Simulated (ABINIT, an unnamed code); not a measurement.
Planning a run of ABINIT 10.8.3.22 (patched build) on Li3OBr (Pm-3m). The input:

```
acell 3*1.0 Angstrom
rprim 
  3.948643000000 0.000000000000 0.000000000000
  0.000000000000 3.948643000000 0.000000000000
  0.000000000000 0.000000000000 3.948643000000
ntypat 3
znucl 3 35 8
natom 5
typat 1 1 1 2 3
xred 
  0.500000000000 0.000000000000 0.000000000000
  0.000000000000 0.000000000000 0.500000000000
  0.000000000000 0.500000000000 0.000000000000
  0.500000000000 0.500000000000 0.500000000000
  0.000000000000 0.000000000000 0.000000000000
pp_dirpath "pseudos"
pseudos "Li.upf, Br.upf, O.upf"
ecut 36
ngkpt 6 6 6
nshiftk 1
shiftk 0 0 0
kptopt 1
chksymbreak 0
nband 17
occopt 1
tolvrs 1e-10
nstep 60
prtwf 0
optforces 0
optstress 0
indata_prefix "in"
outdata_prefix "out"
tmpdata_prefix "tmp"
```

```sh
abinit run.abi > log
```

How long will it take on 1 MPI rank of Arm Neoverse V2, shared host, and how much memory?

It took 36 s; on shared hardware allow 18 s to 71 s. Peak host memory was 0.09 GiB.

[Paths, hosts, dates, memory and timing lines, banners, echoed tables and standing remarks are left out of the program output.]

[Logs are printed without paths, hosts, clocks, repeated set-up lines and the standing remarks that a program may print on its own settings, such as how far it seeks lower states.]

[Runs of the session that timed out or met a known fault of the program may be left out.]

[Hosts, paths, dates, database ids (printed as entryN), source tags and the programs' standing remarks are cut or masked in the printed files.]

[G0W0 gaps are taken among the corrected bands and points alone; a level outside them can change the order at an edge.]

[Where the unnamed code stands beside ABINIT at settings called matched, ABINIT's density can come from a denser mesh and the files from another edition; pairs whose starting gaps differed by over 0.03 eV were left out, so agreement reads better than it is.]
